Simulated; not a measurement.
An input for the program (NaNbO3 (Lueshite)):

```yaml
crystal:
  lattice:
    - [3.906, 0.0, 0.0]
    - [0.0, 3.906, 0.0]
    - [0.0, 0.0, 3.906]
  atoms:
    - { symbol: Na, position: [0.0, 0.0, 0.0] }
    - { symbol: Nb, position: [0.5, 0.5, 0.5] }
    - { symbol: O, position: [0.5, 0.5, 0.0] }
    - { symbol: O, position: [0.0, 0.5, 0.5] }
    - { symbol: O, position: [0.5, 0.0, 0.5] }
kpoints:
  mp_grid: { grid: [4, 4, 4] }
hamiltonian:
  xc: lda
  pseudopotentials: { kind: paw, source: dft }
scf:
  occupations: { method: fixed }
gw:
  n_empty_bands: 699
  ecut_chi: 299.0
  qp_bands: [v2, c2]
  qp_kpoints: band_edges
  screening: { model: contour_deformation }
```

The database entry behind the starting cell is an old determination (1925), so it need not match the best structure at ambient conditions.

```sh
dft run input.yaml --threads 2 --pin off --max-ram 92160MiB --backend cuda --events-out ev --progress --plain --runs-dir out --devices 1 --max-vram 13GiB  # rebuilt from the run's record
```

**Question.** Estimate wall time and host memory on 1 × NVIDIA H100 80GB HBM3 (shared by 6 runs) with 2 threads of AMD EPYC 7R13 (Zen 3), shared host.

It took 22 s; on shared hardware allow 11 s to 45 s. Peak host memory was 2.6 GiB. The sizes that set the cost: 3887 plane waves a state, 10 irreducible k points, 719 bands summed, 739 plane waves in the screening and 8 SCF cycles.

The screening grows as filled bands × empty bands × pairs of k points, times the square of the screening basis for the matrix.

[Paths, hosts, dates, memory and timing lines, banners, echoed tables and standing remarks are left out of the program output.]

[Logs are printed without paths, hosts, clocks, repeated set-up lines and the standing remarks that a program may print on its own settings, such as how far it seeks lower states.]

[Runs of the session that timed out or met a known fault of the program may be left out.]

[Cells called generated may have been cut or substituted from an entry of the Crystallography Open Database or the Materials Project.]

[Hosts, paths, dates, database ids (printed as entryN), source tags and the programs' standing remarks are cut or masked in the printed files.]
